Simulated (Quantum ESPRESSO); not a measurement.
# Monolayer T-SnSe2, strain -1 %: surface electronic structure, part 3 of 4

How far below the vacuum do the levels of monolayer T-SnSe2, strain -1 % lie, and where along the normal do they sit? Spin–orbit coupling is left out of the bands unless a step names it.

Quantum ESPRESSO 7.5; DFT, PBEsol, plane waves, ultrasoft GBRV pseudopotentials, scalar-relativistic.

So far, gap on the k-mesh (eV): step 3 (relaxing the atoms) 0.730.

## Step 4: Self-consistent run

The self-consistent run comes first.

Contents of scf.in:

```
&control
  calculation = 'scf'
  prefix = 'pes'
  outdir = './tmp'
  pseudo_dir = './pp'
  tprnfor = .true.
/
&system
  ibrav = 0
  nat = 3
  ntyp = 2
  ecutwfc = 40.0
  ecutrho = 200.0
  occupations = 'smearing'
  nbnd = 21
  smearing = 'fd'
  degauss = 0.00147
/
&electrons
  conv_thr = 1.8e-08
  mixing_beta = 0.3
  electron_maxstep = 120
  mixing_mode = 'local-TF'
/
ATOMIC_SPECIES
Se 78.9710 se_pbesol_v1.uspp.F.UPF
Sn 118.7100 sn_pbesol_v1.4.uspp.F.UPF
CELL_PARAMETERS angstrom
 3.772890090 0.000000000 0.000000000
 -1.886445040 3.267417140 0.000000000
 0.000000000 0.000000000 18.055727680
ATOMIC_POSITIONS crystal
Se 0.333333330 0.666666670 0.588133170
Sn 0.000000000 0.000000000 0.500000000
Se 0.666666670 0.333333330 0.411866830
K_POINTS automatic
12 12 1 0 0 0
```

The run is started by

```bash
> OMP_NUM_THREADS=1 mpirun -n 4 pw.x -nk 4 -in scf.in > scf.out
```

The log of the run:

```text
[banner, memory and clock lines left out]
Program PWSCF v.7.5 starts

          URL

     Message from routine setup:
     using ibrav=0 with symmetry is DISCOURAGED, use correct ibrav instead

     G-vector sticks info

     bravais-lattice index     =            0
     lattice parameter (alat)  =       7.1297  a.u.
     unit-cell volume          =    1502.0706 (a.u.)^3
     number of atoms/cell      =            3
     number of atomic types    =            2
     number of electrons       =        26.00
     number of Kohn-Sham states=           21
     kinetic-energy cutoff     =      40.0000  Ry
     charge density cutoff     =     200.0000  Ry
     scf convergence threshold =      1.8E-08
     mixing beta               =       0.3000
     number of iterations used =            8  local-TF  mixing
     Exchange-correlation= SLA  PW   PSX  PSC
                           (   1   4  10   8   0   0   0)

     celldm(1)=   7.129729  celldm(2)=   0.000000  celldm(3)=   0.000000
     celldm(4)=   0.000000  celldm(5)=   0.000000  celldm(6)=   0.000000

     crystal axes: (cart. coord. in units of alat)
               a(1) = (   1.000000   0.000000   0.000000 )
               a(2) = (  -0.500000   0.866025   0.000000 )
               a(3) = (   0.000000   0.000000   4.785649 )

     reciprocal axes: (cart. coord. in units 2 pi/alat)
               b(1) = (  1.000000  0.577351 -0.000000 )
               b(2) = (  0.000000  1.154701  0.000000 )
               b(3) = (  0.000000 -0.000000  0.208958 )

     PseudoPot. # 1 for Se read from file:
     ./pp/se_pbesol_v1.uspp.F.UPF
     Pseudo is Ultrasoft + core correction, Zval =  6.0
     Generated by new atomic code, or converted to UPF format
     Using radial grid of  877 points,  6 beta functions with:
                l(1) =   0
                l(2) =   0
                l(3) =   1
                l(4) =   1
                l(5) =   2
                l(6) =   2
     Q(r) pseudized with  8 coefficients,  rinner =    1.300   1.300   1.300
                                                       1.300   1.300

     PseudoPot. # 2 for Sn read from file:
     ./pp/sn_pbesol_v1.4.uspp.F.UPF
     Pseudo is Ultrasoft + core correction, Zval = 14.0
     Generated by new atomic code, or converted to UPF format
     Using radial grid of  891 points,  6 beta functions with:
                l(1) =   0
                l(2) =   0
                l(3) =   1
                l(4) =   1
                l(5) =   2
                l(6) =   2
     Q(r) pseudized with  8 coefficients,  rinner =    1.350   1.350   1.350
                                                       1.350   1.350

     atomic species   valence    mass     pseudopotential
     Se                6.00    78.97100     Se( 1.00)
     Sn               14.00   118.71000     Sn( 1.00)

     12 Sym. Ops., with inversion, found

   Cartesian axes

     site n.     atom                  positions (alat units)
         1        Se     tau(   1) = (  -0.0000000   0.5773500   2.8145989  )
         2        Sn     tau(   2) = (   0.0000000   0.0000000   2.3928245  )
         3        Se     tau(   3) = (   0.5000000   0.2886750   1.9710501  )

     number of k points=    19  Fermi-Dirac smearing, width (Ry)=  0.0015
                       cart. coord. in units 2pi/alat
        k(    1) = (   0.0000000   0.0000000   0.0000000), wk =   0.0138889
        k(    2) = (   0.0000000   0.0962251   0.0000000), wk =   0.0833333
        k(    3) = (   0.0000000   0.1924502   0.0000000), wk =   0.0833333
        k(    4) = (   0.0000000   0.2886753   0.0000000), wk =   0.0833333
        k(    5) = (   0.0000000   0.3849004   0.0000000), wk =   0.0833333
        k(    6) = (   0.0000000   0.4811254   0.0000000), wk =   0.0833333
        k(    7) = (   0.0000000  -0.5773505   0.0000000), wk =   0.0416667
        k(    8) = (   0.0833333   0.1443376   0.0000000), wk =   0.0833333
        k(    9) = (   0.0833333   0.2405627   0.0000000), wk =   0.1666667
        k(   10) = (   0.0833333   0.3367878   0.0000000), wk =   0.1666667
        k(   11) = (   0.0833333   0.4330129   0.0000000), wk =   0.1666667
        k(   12) = (   0.0833333   0.5292380   0.0000000), wk =   0.1666667
        k(   13) = (   0.1666667   0.2886753   0.0000000), wk =   0.0833333
        k(   14) = (   0.1666667   0.3849004   0.0000000), wk =   0.1666667
        k(   15) = (   0.1666667   0.4811254   0.0000000), wk =   0.1666667
        k(   16) = (   0.1666667   0.5773505   0.0000000), wk =   0.0833333
        k(   17) = (   0.2500000   0.4330129   0.0000000), wk =   0.0833333
        k(   18) = (   0.2500000   0.5292380   0.0000000), wk =   0.1666667
        k(   19) = (   0.3333333   0.5773505   0.0000000), wk =   0.0277778

     Dense  grid:    71643 G-vectors     FFT dimensions: (  36,  36, 160)

     Smooth grid:    51335 G-vectors     FFT dimensions: (  30,  30, 144)

     Initial potential from superposition of free atoms

     starting charge      24.9998, renormalised to      26.0000

     negative rho (up, down):  2.176E-04 0.000E+00
     Starting wfcs are   17 randomized atomic wfcs +    4 random wfcs

     per-process dynamical memory:    60.4 Mb

     Self-consistent Calculation

     iteration #  1     ecut=    40.00 Ry     beta= 0.30
     Davidson diagonalization with overlap
     ethr =  1.00E-02,  avg # of iterations =  9.4

     negative rho (up, down):  1.078E-04 0.000E+00

     total energy              =    -245.70779469 Ry
     estimated scf accuracy    <       0.46324109 Ry

     iteration #  2     ecut=    40.00 Ry     beta= 0.30
     Davidson diagonalization with overlap
     ethr =  1.78E-03,  avg # of iterations =  1.1

     negative rho (up, down):  7.426E-05 0.000E+00

     total energy              =    -245.51765784 Ry
     estimated scf accuracy    <       0.29996671 Ry

     iteration #  3     ecut=    40.00 Ry     beta= 0.30
     Davidson diagonalization with overlap
     ethr =  1.15E-03,  avg # of iterations =  2.3

     negative rho (up, down):  6.437E-05 0.000E+00

     total energy              =    -245.58804160 Ry
     estimated scf accuracy    <       0.00740424 Ry

     iteration #  4     ecut=    40.00 Ry     beta= 0.30
     Davidson diagonalization with overlap
     ethr =  2.85E-05,  avg # of iterations =  8.0

     negative rho (up, down):  1.117E-04 0.000E+00

     total energy              =    -245.58727317 Ry
     estimated scf accuracy    <       0.00336566 Ry

     iteration #  5     ecut=    40.00 Ry     beta= 0.30
     Davidson diagonalization with overlap
     ethr =  1.29E-05,  avg # of iterations =  2.2

     negative rho (up, down):  1.134E-04 0.000E+00

     total energy              =    -245.58681319 Ry
     estimated scf accuracy    <       0.00145061 Ry

     iteration #  6     ecut=    40.00 Ry     beta= 0.30
     Davidson diagonalization with overlap
     ethr =  5.58E-06,  avg # of iterations =  2.5

     negative rho (up, down):  1.442E-04 0.000E+00

     total energy              =    -245.58717339 Ry
     estimated scf accuracy    <       0.00001577 Ry

     iteration #  7     ecut=    40.00 Ry     beta= 0.30
     Davidson diagonalization with overlap
     ethr =  6.06E-08,  avg # of iterations =  6.5

     negative rho (up, down):  1.748E-04 0.000E+00

     total energy              =    -245.58720751 Ry
     estimated scf accuracy    <       0.00000670 Ry

     iteration #  8     ecut=    40.00 Ry     beta= 0.30
     Davidson diagonalization with overlap
     ethr =  2.58E-08,  avg # of iterations =  2.6

     negative rho (up, down):  2.512E-04 0.000E+00

     total energy              =    -245.58720777 Ry
     estimated scf accuracy    <       0.00000466 Ry

     iteration #  9     ecut=    40.00 Ry     beta= 0.30
     Davidson diagonalization with overlap
     ethr =  1.79E-08,  avg # of iterations =  3.5

     negative rho (up, down):  2.727E-04 0.000E+00

     total energy              =    -245.58720852 Ry
     estimated scf accuracy    <       0.00000029 Ry

     iteration # 10     ecut=    40.00 Ry     beta= 0.30
     Davidson diagonalization with overlap
     ethr =  1.10E-09,  avg # of iterations =  4.5

     negative rho (up, down):  3.256E-04 0.000E+00

     total energy              =    -245.58720855 Ry
     estimated scf accuracy    <       0.00000015 Ry

     iteration # 11     ecut=    40.00 Ry     beta= 0.30
     Davidson diagonalization with overlap
     ethr =  5.83E-10,  avg # of iterations =  2.7

     negative rho (up, down):  3.354E-04 0.000E+00

     total energy              =    -245.58720854 Ry
     estimated scf accuracy    <       0.00000009 Ry

     iteration # 12     ecut=    40.00 Ry     beta= 0.30
     Davidson diagonalization with overlap
     ethr =  3.49E-10,  avg # of iterations =  2.3

     negative rho (up, down):  3.400E-04 0.000E+00

     End of self-consistent calculation

          k = 0.0000 0.0000 0.0000 (  6411 PWs)   bands (ev):

   -22.7529 -22.7529 -22.7075 -22.6952 -22.6952 -15.4147 -14.0074  -7.4222
    -2.9338  -2.0871  -2.0871  -1.6784  -1.6784   0.0714   1.4728   3.0300
     3.0300   3.8369   4.0709   4.8827   6.2251

          k = 0.0000 0.0962 0.0000 (  6405 PWs)   bands (ev):

   -22.7559 -22.7497 -22.7053 -22.6975 -22.6951 -15.3439 -13.9552  -7.4298
    -2.9049  -2.7600  -2.3349  -2.0839  -1.6145   0.4788   1.9459   2.8455
     3.2031   4.0049   4.1327   5.0493   6.1079

          k = 0.0000 0.1925 0.0000 (  6387 PWs)   bands (ev):

   -22.7651 -22.7416 -22.7045 -22.6976 -22.6943 -15.1363 -13.8103  -7.4920
    -3.9078  -2.9797  -2.7878  -2.7054  -1.6251   0.7222   2.2416   3.3736
     3.6023   4.2444   4.4301   5.3805   5.6691

          k = 0.0000 0.2887 0.0000 (  6410 PWs)   bands (ev):

   -22.7791 -22.7327 -22.7114 -22.6910 -22.6882 -14.8086 -13.6095  -7.7193
    -4.9114  -3.6650  -3.2426  -2.5991  -1.7316   0.2464   2.4767   3.8425
     3.9670   4.4885   4.9909   5.2208   5.9035

          k = 0.0000 0.3849 0.0000 (  6412 PWs)   bands (ev):

   -22.7941 -22.7271 -22.7178 -22.6842 -22.6783 -14.3993 -13.4204  -8.1628
    -5.6399  -4.0640  -3.6119  -2.4811  -1.8619  -0.3464   2.5270   3.6726
     4.1378   4.5729   5.2577   5.7745   6.3547

          k = 0.0000 0.4811 0.0000 (  6436 PWs)   bands (ev):

   -22.8055 -22.7251 -22.7222 -22.6772 -22.6710 -13.9906 -13.3317  -8.6208
    -6.1102  -4.1405  -3.8489  -2.4531  -1.9603  -0.7564   2.4477   3.5515
     4.1426   4.1691   6.0073   6.5564   7.1013

          k = 0.0000-0.5774 0.0000 (  6412 PWs)   bands (ev):

   -22.8097 -22.7247 -22.7237 -22.6743 -22.6683 -13.7767 -13.3477  -8.8122
    -6.2811  -4.1176  -3.9303  -2.4726  -1.9963  -0.8923   2.4007   3.6459
     3.8173   4.1663   6.9413   7.0181   7.2605

          k = 0.0833 0.1443 0.0000 (  6407 PWs)   bands (ev):

   -22.7613 -22.7449 -22.7014 -22.7013 -22.6943 -15.2047 -13.8566  -7.4639
    -3.4045  -3.2284  -2.8504  -2.0539  -1.8778   0.7873   2.4885   2.7273
     3.5921   4.2602   4.2682   5.3294   5.7768

          k = 0.0833 0.2406 0.0000 (  6396 PWs)   bands (ev):

[...]
3.8713   4.5444   4.7458   5.3901   5.7881

          k = 0.0833 0.3368 0.0000 (  6405 PWs)   bands (ev):

[...]
3.9668   4.7245   5.1777   5.5370   6.1621

          k = 0.0833 0.4330 0.0000 (  6428 PWs)   bands (ev):

[...]
4.0142   4.4961   5.6944   6.2409   6.7585

          k = 0.0833 0.5292 0.0000 (  6430 PWs)   bands (ev):

[...]
3.9552   4.1051   6.5498   7.0648   7.5405

          k = 0.1667 0.2887 0.0000 (  6403 PWs)   bands (ev):

[...]
4.0118   4.9400   5.1240   5.6193   6.0083

          k = 0.1667 0.3849 0.0000 (  6403 PWs)   bands (ev):

[...]
4.2638   5.0078   5.6011   6.0638   6.3825

          k = 0.1667 0.4811 0.0000 (  6418 PWs)   bands (ev):

[...]
4.2183   4.7604   6.2961   6.8195   7.2865

          k = 0.1667 0.5774 0.0000 (  6430 PWs)   bands (ev):

   -22.7958 -22.7386 -22.7154 -22.6818 -22.6696 -13.6434 -13.3054  -8.8375
    -6.0367  -4.8637  -4.3546  -2.6147  -2.4354  -0.0727   3.4287   3.5834
     4.0848   4.6244   7.1641   7.2147   7.4488

          k = 0.2500 0.4330 0.0000 (  6423 PWs)   bands (ev):

   -22.7856 -22.7450 -22.7090 -22.6923 -22.6695 -13.8678 -13.2625  -8.6165
    -5.7004  -5.1534  -4.2410  -2.9918  -2.2324   0.3285   3.0788   3.9008
     4.6723   5.8292   5.8504   6.3102   6.8132

          k = 0.2500 0.5292 0.0000 (  6451 PWs)   bands (ev):

   -22.7826 -22.7517 -22.7066 -22.6899 -22.6705 -13.5656 -13.2770  -8.8527
    -5.7482  -5.3067  -4.6979  -2.7989  -2.4081   0.1832   3.3335   3.7250
     4.7980   5.7085   6.8939   6.9957   7.3304

          k = 0.3333 0.5774 0.0000 (  6453 PWs)   bands (ev):

   -22.7676 -22.7676 -22.6973 -22.6973 -22.6716 -13.3657 -13.3657  -8.9233
    -5.4842  -5.4842  -5.1158  -2.6050  -2.6050   0.1757   3.5549   3.5549
     5.0387   6.5619   7.1475   7.1475   7.2168

     the Fermi energy is    -1.2421 ev

!    total energy              =    -245.58720859 Ry
     estimated scf accuracy    <       0.00000001 Ry
     smearing contrib. (-TS)   =      -0.00000000 Ry
     internal energy E=F+TS    =    -245.58720859 Ry

     The total energy is F=E-TS. E is the sum of the following terms:
     one-electron contribution =    -706.39936170 Ry
     hartree contribution      =     360.42330085 Ry
     xc contribution           =    -101.43615737 Ry
     ewald contribution        =     201.82500963 Ry

     convergence has been achieved in  12 iterations

     negative rho (up, down):  3.400E-04 0.000E+00

     Forces acting on atoms (cartesian axes, Ry/au):

     atom    1 type  1   force =     0.00000000    0.00000000    0.00238276
     atom    2 type  2   force =     0.00000000    0.00000000    0.00000000
     atom    3 type  1   force =     0.00000000   -0.00000000   -0.00238276

     Total force =     0.003370     Total SCF correction =     0.000106

     XML data file, charge density, pseudopotentials, collected wavefunctions

                                        0.00s GPU  (     289 calls)
```

Wall time 24 s (4 MPI ranks of Arm Neoverse V1, shared host); 95 s of CPU time.

Numbers from this step:

```yaml
free_energy: -3341.3842 eV
fermi_energy: -1.242 eV
gap_on_the_k_mesh: 0.7221 eV
```

## Step 5: Planar potential and vacuum level

pp.x writes the bare plus Hartree potential and average.x takes its planar mean, whose flat part in the vacuum is the vacuum level.

Contents of pp.in:

```
&inputpp
  prefix = 'pes'
  outdir = './tmp'
  filplot = 'v.dat'
  plot_num = 11
/
```

Contents of average.in:

```
1
v.dat
1.0
400
3
3.779
```

The run is started by

```bash
> OMP_NUM_THREADS=1 pp.x -in pp.in > pp.out
> OMP_NUM_THREADS=1 average.x < average.in > average.out
```

The log of the run:

```text
[banner, memory and clock lines left out]
Program POST-PROC v.7.5 starts

          URL

     ./tmp/pes.save/

     IMPORTANT: XC functional enforced from input :
     Exchange-correlation= PBESOL
                           (   1   4  10   8   0   0   0)
     Any further DFT definition will be discarded
     Please, verify this is what you really want

     G-vector sticks info

     negative rho (up, down):  3.400E-04 0.000E+00

     Calling punch_plot, plot_num =  11
     Writing data to file  v.dat
     Message from routine chdens:
     namelist plot not found or invalid, exiting
```

It took 2.1 s on 1 MPI rank.

This step gave:

```
ionisation potential, upper face                                    : 5.923 eV
upper vacuum level less the lowest empty level (Kohn–Sham affinity) : 5.201 eV
ionisation potential, lower face                                    : 5.923 eV
```

From the valence-band maximum. The planar mean, electrostatic potential by z:

z (Å), planar mean, electrostatic potential (eV) and a bar from the least value:
```
        0        5.9 ##############################
        1        5.9 ##############################
        2        5.9 ##############################
        3        5.9 ##############################
        4        5.9 ##############################
        5        5.9 ##############################
        6        5.3 #############################
        7       -4.6 ############
        8       -5.1 ###########
        9      -11.6 
       10       -4.5 ############
       11       -5.9 ##########
       12        5.2 #############################
       13        5.9 ##############################
       14        5.9 ##############################
       15        5.9 ##############################
       16        5.9 ##############################
       17        5.9 ##############################
       18        5.9 ##############################
```

(Part 3 of 4 ends here.)

[Logs are printed without paths, hosts, clocks, repeated set-up lines and the standing remarks that a program may print on its own settings, such as how far it seeks lower states.]

[Hosts, paths, dates, database ids (printed as entryN), source tags and the programs' standing remarks are cut or masked in the printed files.]

[Maps of the electrostatic potential energy from the unnamed code leave out the sawtooth potential of an applied field or a dipole correction, so their vacuum need not be flat; work functions include it.]
